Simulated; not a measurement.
# Be2C (Fm-3m): V_Be-P_C, q = +1

Aim: the structure, spin and electronic states of V_Be-P_C in Be2C (Fm-3m) with charge +1. The model is a cell of 81 host atoms with 1 site emptied and P put on another atom's site.

Program: an electronic-structure code. Level of theory: plane-wave PAW DFT, PBE, LDA and PBEsol; relaxation and single points of a defect supercell at fixed charge in a uniform background. Results are calculated unless marked as measured.

This is a report of a sequence of runs, with most program output left out.

**1. The starting structure**

The cell holds 80 atoms: 53 Be, 26 C and 1 P. Cell: a = 9.182 Å, b = 9.182 Å, c = 9.182 Å, α = 60.0°, β = 60.0°, γ = 60.0°. It derives from Be2C (space group Fm-3m). Nearest the centre at fractional (0.375, 0.542, 0.375): P50 at 0.94 Å, Be13 at 1.79 Å, Be37 at 1.79 Å, Be10 at 1.79 Å, Be49 at 2.36 Å, Be46 at 2.36 Å, Be23 at 2.36 Å, C44 at 2.36 Å. The cell carries charge +1.

Structure file:

Known beforehand: the electronic dielectric constant, 6.98, and the static one, 14.93, computed on the host (DFPT, PBE).

The cell's shortest repeat is 9.2 Å.

Spin is on, and the cell's moment is fixed at 2 μB.

**2. Relaxation, PBE**

Each atom starts 0.05 Å or so off its site in a random direction: a symmetric start keeps its symmetry, and would miss off-centre moves and Jahn–Teller distortions. Forces are taken at the zone centre alone. The cell holds 1 electron fewer than the neutral one, with a uniform background that keeps it neutral on the whole. The moment is locked at 2 μB to get this spin state; other moments, where tried, are runs of their own.

qp1_M2.relax/input.yaml

```yaml
crystal:
  lattice:
    - [0.0, 2.16419706, 2.16419706]
    - [2.16419706, 0.0, 2.16419706]
    - [2.16419706, 2.16419706, 0.0]
  atoms:
    - { symbol: Be, position: [0.75, 0.75, 0.75] }
    - { symbol: Be, position: [0.25, 0.25, 0.25] }
    - { symbol: C, position: [0.0, 0.0, 0.0] }
  supercell: [3, 3, 3]
  defects: [{ vacancy: 40 }, { substitution: { at: 50, symbol: P } }]
total_charge: 1
basis:
  ecutwfc: 420
  xc_grid: 2
hamiltonian:
  xc: pbe
kpoints:
  mp_grid: { grid: [1, 1, 1] }
magnetization:
  spin_polarized: true
  initial_magnetization: 2
  spin_locking: { lock_magnetization: hard }
scf:
  occupations: { method: fixed }
  max_iter: 60
output:
  forces: true
  charged_corrections:
    epsilon: 6.98
    static_epsilon: 14.93
    defect_position: [0.375, 0.541667, 0.375]
relax:
  f_tol: 0.02
  max_steps: 80
  random_displacement: { amplitude: 0.05, seed: 9414 }
checkpoint:
  write: "../qp1_M2.relax.run"
  compress: false
  write_wavefunctions: true
  write_every: 100000
```

Launch:

```console
$ dft run input.yaml --threads 2 --pin off --max-ram 3768MiB --backend cpu --events-out ev --progress --plain --runs-dir out
```

It took 74 s on 2 threads of Arm Neoverse V1, shared host; peak memory 0.96 GiB; 2.4 min of CPU time.

The steps of the relaxation:

| step | energy less that of the first step (eV) | largest force component (eV/Å) |
| --- | --- | --- |
| 1 | 0.0000 | 3.6341 |
| 2 | -2.9775 | 1.7867 |
| 3 | -4.3147 | 0.5304 |
| 4 | -4.4091 | 0.1542 |
| 5 | -4.4373 | 0.0336 |
| 6 | -4.4381 | 0.0405 |
| 7 | -4.4384 | 0.0066 |

The atoms that moved most (Å, from the sites as typed, ahead of the random displacement, the mean shift of all atoms taken out):

| atom | dx | dy | dz | length |
| --- | --- | --- | --- | --- |
| Be10 | -0.135 | -0.064 | -0.135 | 0.202 |
| Be13 | 0.064 | 0.135 | -0.135 | 0.202 |
| Be37 | -0.135 | 0.135 | 0.064 | 0.202 |
| Be31 | -0.001 | -0.160 | -0.001 | 0.160 |
| Be4 | 0.000 | 0.001 | 0.159 | 0.159 |
| Be28 | 0.159 | 0.001 | -0.001 | 0.159 |
| Be49 | 0.084 | 0.086 | 0.084 | 0.147 |
| Be23 | 0.084 | -0.084 | -0.086 | 0.147 |

The largest force component ends at 0.0066 eV/Å, within the tolerance of 0.02 eV/Å. The energy fell by 4.44 eV, counted from the randomly displaced start.

The atoms nearest to the centre after the run:

| atom | distance (Å) |
| --- | --- |
| P50 | 0.804 |
| Be10 | 1.931 |
| Be13 | 1.938 |
| Be37 | 1.947 |
| C41 | 2.478 |
| C44 | 2.483 |
| Be23 | 2.484 |
| C68 | 2.490 |
| Be46 | 2.491 |
| Be49 | 2.496 |

**3. Single point on the relaxed structure**

Defect states can disperse in a cell of this size, so the energy is taken again at a 2×2×2 shifted mesh, on the relaxed structure. This run also reports how far each state near the gap is spread, and the spin density at the nuclei.

The sampling is now a 2×2×2 shifted mesh.

qp1_M2.point/input.yaml

```yaml
crystal:
  checkpoint: "../qp1_M2.relax.run"
  host: checkpoint
total_charge: 1
basis:
  ecutwfc: 420
  xc_grid: 2
hamiltonian:
  xc: pbe
kpoints:
  mp_grid: { grid: [2, 2, 2], shift: [0.5, 0.5, 0.5] }
magnetization:
  spin_polarized: true
  initial_magnetization: 2
  spin_locking: { lock_magnetization: hard }
scf:
  occupations: { method: fermi_dirac, width: 0.01 }
  max_iter: 60
output:
  forces: true
  eigenvalues: true
  charged_corrections:
    epsilon: 6.98
    static_epsilon: 14.93
    defect_position: [0.375, 0.541667, 0.375]
  eigenstates: { localisation: true }
  populations: true
  efg: {}
  band_densities: [{ bands: [v1, v1] }, { bands: [c1, c1] }]
  write_density: true
  write_potential: true
  volumetric_format: npy
  elf: true
checkpoint:
  read: "../qp1_M2.relax.run"
  write: "../qp1_M2.point.run"
  compress: false
  write_wavefunctions: false
  write_every: 100000
```

Run time: 2.9 min. Hardware: 2 threads; peak memory 1.7 GiB.

Under PBE at a 2×2×2 shifted mesh the largest force component on this structure is 0.41 eV/Å, so it isn't at rest in these settings.

From eigenstates.tsv, first k-point; energies on the run's zero. The participation number counts the atoms that a state is spread over, of 80; bands count from 0.

| spin | band | energy (eV) | occupation | participation | largest share on | share |
| --- | --- | --- | --- | --- | --- | --- |
| down | 100 | 8.271 | 1.00 | 48.7 | C71 | 0.05 |
| down | 101 | 8.286 | 1.00 | 42.3 | C68 | 0.05 |
| down | 102 | 8.357 | 1.00 | 37.3 | C41 | 0.07 |
| down | 103 | 8.664 | 1.00 | 35.5 | P50 | 0.09 |
| down | 104 | 8.671 | 1.00 | 43.7 | C44 | 0.05 |
| down | 105 | 8.802 | 1.00 | 37.4 | C41 | 0.09 |
| down | 106 | 9.474 | 0.00 | 40.8 | P50 | 0.06 |
| down | 107 | 9.538 | 0.00 | 42.7 | C44 | 0.05 |
| down | 108 | 11.914 | 0.00 | 77.2 | Be10 | 0.02 |
| down | 109 | 11.930 | 0.00 | 77.7 | C27 | 0.02 |
| down | 110 | 11.950 | 0.00 | 77.6 | C3 | 0.02 |
| up | 102 | 8.275 | 1.00 | 37.4 | C41 | 0.07 |
| up | 103 | 8.568 | 1.00 | 35.2 | P50 | 0.09 |
| up | 104 | 8.578 | 1.00 | 44.2 | C44 | 0.05 |
| up | 105 | 8.704 | 1.00 | 40.5 | C41 | 0.08 |
| up | 106 | 9.371 | 1.00 | 42.4 | P50 | 0.06 |
| up | 107 | 9.435 | 1.00 | 43.5 | C44 | 0.05 |
| up | 108 | 11.896 | 0.00 | 77.2 | Be10 | 0.02 |
| up | 109 | 11.909 | 0.00 | 77.7 | C27 | 0.02 |
| up | 110 | 11.928 | 0.00 | 77.6 | C3 | 0.02 |
| up | 111 | 12.833 | 0.00 | 66.2 | P50 | 0.04 |
| up | 112 | 12.888 | 0.00 | 66.9 | P50 | 0.04 |

Under PBE at the first k-point of a 2×2×2 shifted mesh, the highest filled state is spin up, spread over 44 of 80 atoms, and the lowest empty one, 0.04 eV above it, is spin down, spread over 41 of 80 atoms.

Löwdin populations of the atoms near the centre, and their excess over far atoms of the same element, which can also hold differences between inequivalent host sites (the log counts sites from 0):

| atom | distance from the centre (Å) | electrons | excess |
| --- | --- | --- | --- |
| P50 | 0.80 | 6.611 | - |
| Be10 | 1.93 | 0.548 | 0.000 |
| Be13 | 1.94 | 0.548 | 0.000 |
| Be37 | 1.95 | 0.548 | 0.000 |
| C41 | 2.48 | 6.253 | -0.003 |
| C44 | 2.48 | 6.254 | -0.002 |
| Be23 | 2.48 | 0.547 | -0.001 |
| C68 | 2.49 | 6.254 | -0.002 |

The largest moments in the atoms' spheres: C68 0.07, C44 0.07, C41 0.06, P50 0.06, C6 0.06, C30 0.06 μB.

Contact couplings A = (2/3) μ0 ge μB gN μN ρs / (2S h), for each element's most abundant magnetic isotope:

| atom | isotope | distance from the centre (Å) | contact spin density (e/Å³) | A (MHz) |
| --- | --- | --- | --- | --- |
| P50 | 31P | 0.80 | 0.227 | 30.5 |
| C33 | 13C | 3.86 | 0.0630 | 5.2 |
| C6 | 13C | 3.85 | 0.0624 | 5.2 |
| C30 | 13C | 3.85 | 0.0624 | 5.2 |
| C68 | 13C | 2.49 | 0.0585 | 4.9 |
| C44 | 13C | 2.48 | 0.0585 | 4.9 |
| C41 | 13C | 2.48 | 0.0584 | 4.9 |
| C15 | 13C | 4.93 | 0.0556 | 4.6 |
| C39 | 13C | 4.93 | 0.0556 | 4.6 |
| C12 | 13C | 4.93 | 0.0546 | 4.5 |

Spin density in the bc plane at fractional x = 0.375, through the centre, with atoms of Be and C and P within 0.45 Å of it.

Ten even steps from '_' (-0.07 × 1e-2 e/Å³) to '@' (4.24 × 1e-2 e/Å³), each cell a mean:
```
@@**::______::++%%##--..______--**##==::______..==##
##**--..______::++++--..______..--++==::________..--
::--::__________..::::..________..::::..__________..
__..________________..______________....____________
__________..::..____________________________________
________..::====::..________..::::..__________......
::..______::++##**::..______..--++==::________::--==
++::______..--++##++::______..--****==..______::==**
**--..______..==@@@@==..______::++**==::______..--**
==--..________::++##==::______..::====::________..--
..::..__________..::::..__________..::..__________..
____________________________________________________
__________________________..::::..__________________
..__________..::..________::====--::..______....::..
==::____....::==++--..____--++++==--::..____..--==++
%%==..____::==**@@##--____::++++::::----..__..--**%%
%%**::____::==##%%@@++..__..--++--::====::____..++##
====::..____::==++++==..____..--==--====--..____::==
..::..________..::::::..______..::------::..______..
__________________________________....::..__________
____________________________________________________
____________..::..____________......__________::::..
::..______..::++++--..______..::==--..______..--**++
++::______..::++%%**::______..--++**==..____..--##%%
```
Columns run along b (9.2 Å), rows up along c (9.2 Å). Atoms in or near the plane, at fractional coordinates: Be at (0.08, 0.08), C at (0.00, 0.00), Be at (0.09, 0.41), C at (0.00, 0.33), Be at (0.09, 0.75), C at (0.00, 0.67), Be at (0.41, 0.08), C at (0.33, 0.00), C at (0.33, 0.33), Be at (0.41, 0.75), C at (0.33, 0.68), Be at (0.76, 0.06), C at (0.67, 0.00), Be at (0.76, 0.42) and more.

ELF of down spins in the bc plane at fractional x = 0.375, through the centre, with atoms of Be and C and P within 0.45 Å of it. It is the smooth field of the valence electrons, not physical close to the nuclei.

Values, 13 rows by 16 columns, each cell a mean:
```
0.62 0.74 0.43 0.50 0.71 0.58 0.75 0.56 0.40 0.71 0.59 0.69 0.69 0.42 0.64 0.67
0.73 0.69 0.40 0.24 0.44 0.68 0.75 0.54 0.23 0.35 0.64 0.77 0.64 0.32 0.26 0.53
0.36 0.14 0.32 0.59 0.60 0.47 0.18 0.21 0.48 0.56 0.51 0.29 0.16 0.39 0.53 0.52
0.74 0.38 0.28 0.77 0.70 0.72 0.58 0.21 0.68 0.76 0.71 0.68 0.24 0.47 0.79 0.70
0.57 0.74 0.44 0.64 0.75 0.61 0.78 0.55 0.49 0.73 0.51 0.68 0.64 0.42 0.71 0.59
0.77 0.76 0.47 0.28 0.56 0.68 0.64 0.45 0.23 0.42 0.68 0.79 0.69 0.34 0.34 0.66
0.43 0.36 0.35 0.39 0.35 0.24 0.17 0.20 0.48 0.56 0.47 0.39 0.31 0.37 0.40 0.41
0.62 0.17 0.25 0.74 0.77 0.57 0.17 0.20 0.70 0.72 0.72 0.61 0.18 0.45 0.78 0.73
0.63 0.66 0.41 0.74 0.68 0.62 0.59 0.26 0.66 0.48 0.16 0.63 0.63 0.48 0.76 0.55
0.72 0.75 0.43 0.44 0.70 0.70 0.78 0.50 0.39 0.74 0.61 0.66 0.71 0.40 0.47 0.71
0.60 0.58 0.38 0.26 0.40 0.58 0.64 0.50 0.26 0.35 0.58 0.70 0.62 0.38 0.26 0.43
0.48 0.09 0.28 0.65 0.67 0.55 0.17 0.14 0.57 0.64 0.57 0.33 0.12 0.43 0.65 0.66
0.73 0.56 0.36 0.77 0.68 0.65 0.69 0.30 0.66 0.76 0.61 0.75 0.38 0.46 0.80 0.60
```
Columns run along b (9.2 Å), rows up along c (9.2 Å). Atoms in or near the plane, at fractional coordinates: Be at (0.08, 0.08), C at (0.00, 0.00), Be at (0.09, 0.41), C at (0.00, 0.33), Be at (0.09, 0.75), C at (0.00, 0.67), Be at (0.41, 0.08), C at (0.33, 0.00), C at (0.33, 0.33), Be at (0.41, 0.75), C at (0.33, 0.68), Be at (0.76, 0.06), C at (0.67, 0.00), Be at (0.76, 0.42) and more.

ELF in the bc plane at fractional x = 0.375, through the centre, with atoms of Be and C and P within 0.45 Å of it. It is the smooth field of the valence electrons, not physical close to the nuclei.

Values, 13 rows by 16 columns, each cell a mean:
```
0.62 0.74 0.42 0.50 0.71 0.59 0.75 0.56 0.40 0.71 0.60 0.69 0.69 0.41 0.64 0.67
0.73 0.70 0.39 0.23 0.43 0.68 0.75 0.53 0.22 0.35 0.64 0.77 0.64 0.32 0.26 0.52
0.36 0.14 0.31 0.60 0.61 0.46 0.18 0.20 0.48 0.56 0.51 0.29 0.16 0.38 0.53 0.52
0.74 0.38 0.28 0.77 0.70 0.71 0.58 0.21 0.68 0.77 0.71 0.69 0.24 0.48 0.79 0.71
0.57 0.74 0.44 0.64 0.74 0.62 0.78 0.55 0.49 0.73 0.51 0.68 0.64 0.42 0.71 0.59
0.78 0.76 0.47 0.28 0.57 0.70 0.65 0.45 0.22 0.42 0.68 0.79 0.70 0.33 0.34 0.66
0.43 0.37 0.35 0.38 0.35 0.24 0.16 0.19 0.48 0.56 0.47 0.39 0.31 0.37 0.40 0.41
0.62 0.17 0.25 0.74 0.77 0.58 0.18 0.20 0.72 0.73 0.72 0.61 0.18 0.45 0.78 0.73
0.63 0.67 0.40 0.74 0.68 0.63 0.60 0.25 0.67 0.49 0.16 0.63 0.63 0.47 0.76 0.55
0.72 0.75 0.42 0.44 0.70 0.70 0.78 0.50 0.38 0.74 0.61 0.66 0.72 0.40 0.46 0.71
0.60 0.58 0.37 0.25 0.39 0.58 0.64 0.50 0.26 0.35 0.57 0.71 0.63 0.37 0.25 0.42
0.48 0.09 0.27 0.65 0.67 0.55 0.17 0.14 0.57 0.64 0.57 0.33 0.12 0.42 0.65 0.66
0.72 0.56 0.35 0.77 0.68 0.65 0.69 0.30 0.66 0.76 0.62 0.75 0.38 0.46 0.80 0.61
```
Columns run along b (9.2 Å), rows up along c (9.2 Å). Atoms in or near the plane, at fractional coordinates: Be at (0.08, 0.08), C at (0.00, 0.00), Be at (0.09, 0.41), C at (0.00, 0.33), Be at (0.09, 0.75), C at (0.00, 0.67), Be at (0.41, 0.08), C at (0.33, 0.00), C at (0.33, 0.33), Be at (0.41, 0.75), C at (0.33, 0.68), Be at (0.76, 0.06), C at (0.67, 0.00), Be at (0.76, 0.42) and more.

**4. Single point, LDA**

LDA on the same structure is run to see how far the result rests on the functional, though not on the errors that semilocal functionals share; the sampling changes too, to the zone centre alone, so differences hold both changes.

The sampling is now the zone centre alone.

qp1_M2.lda/input.yaml

```yaml
crystal:
  checkpoint: "../qp1_M2.relax.run"
  host: checkpoint
total_charge: 1
basis:
  ecutwfc: 420
  xc_grid: 2
hamiltonian:
  xc: lda
kpoints:
  mp_grid: { grid: [1, 1, 1] }
magnetization:
  spin_polarized: true
  initial_magnetization: 2
  spin_locking: { lock_magnetization: hard }
scf:
  occupations: { method: fermi_dirac, width: 0.01 }
  max_iter: 60
output:
  forces: true
  eigenvalues: true
  charged_corrections:
    epsilon: 6.98
    static_epsilon: 14.93
    defect_position: [0.375, 0.541667, 0.375]
checkpoint:
  write: "../qp1_M2.lda.run"
  compress: false
  write_wavefunctions: false
  write_every: 100000
```

Elapsed: 19 s, on 2 threads; peak memory 0.9 GiB.

Under LDA at the zone centre alone the largest force component on this structure is 0.08 eV/Å. Filled and empty levels lie 0.08 eV apart, against 0.10 eV under PBE at the same k-points.

The largest moments in the atoms' spheres: C41 0.06, C44 0.06, C68 0.06, C15 0.06, C39 0.06, C12 0.06 μB.

(Continued in part 2 of 2.)

[Logs are printed without paths, hosts, clocks, repeated set-up lines and the standing remarks that a program may print on its own settings, such as how far it seeks lower states.]

[Hosts, paths, dates, database ids (printed as entryN), source tags and the programs' standing remarks are cut or masked in the printed files.]

[A defect's name tells the site on which it was built; relaxed atoms can leave that site.]

[For some hosts the program warned that the k-mesh of the response run may be too coarse for force constants and the static dielectric constant; such warnings are not shown here.]
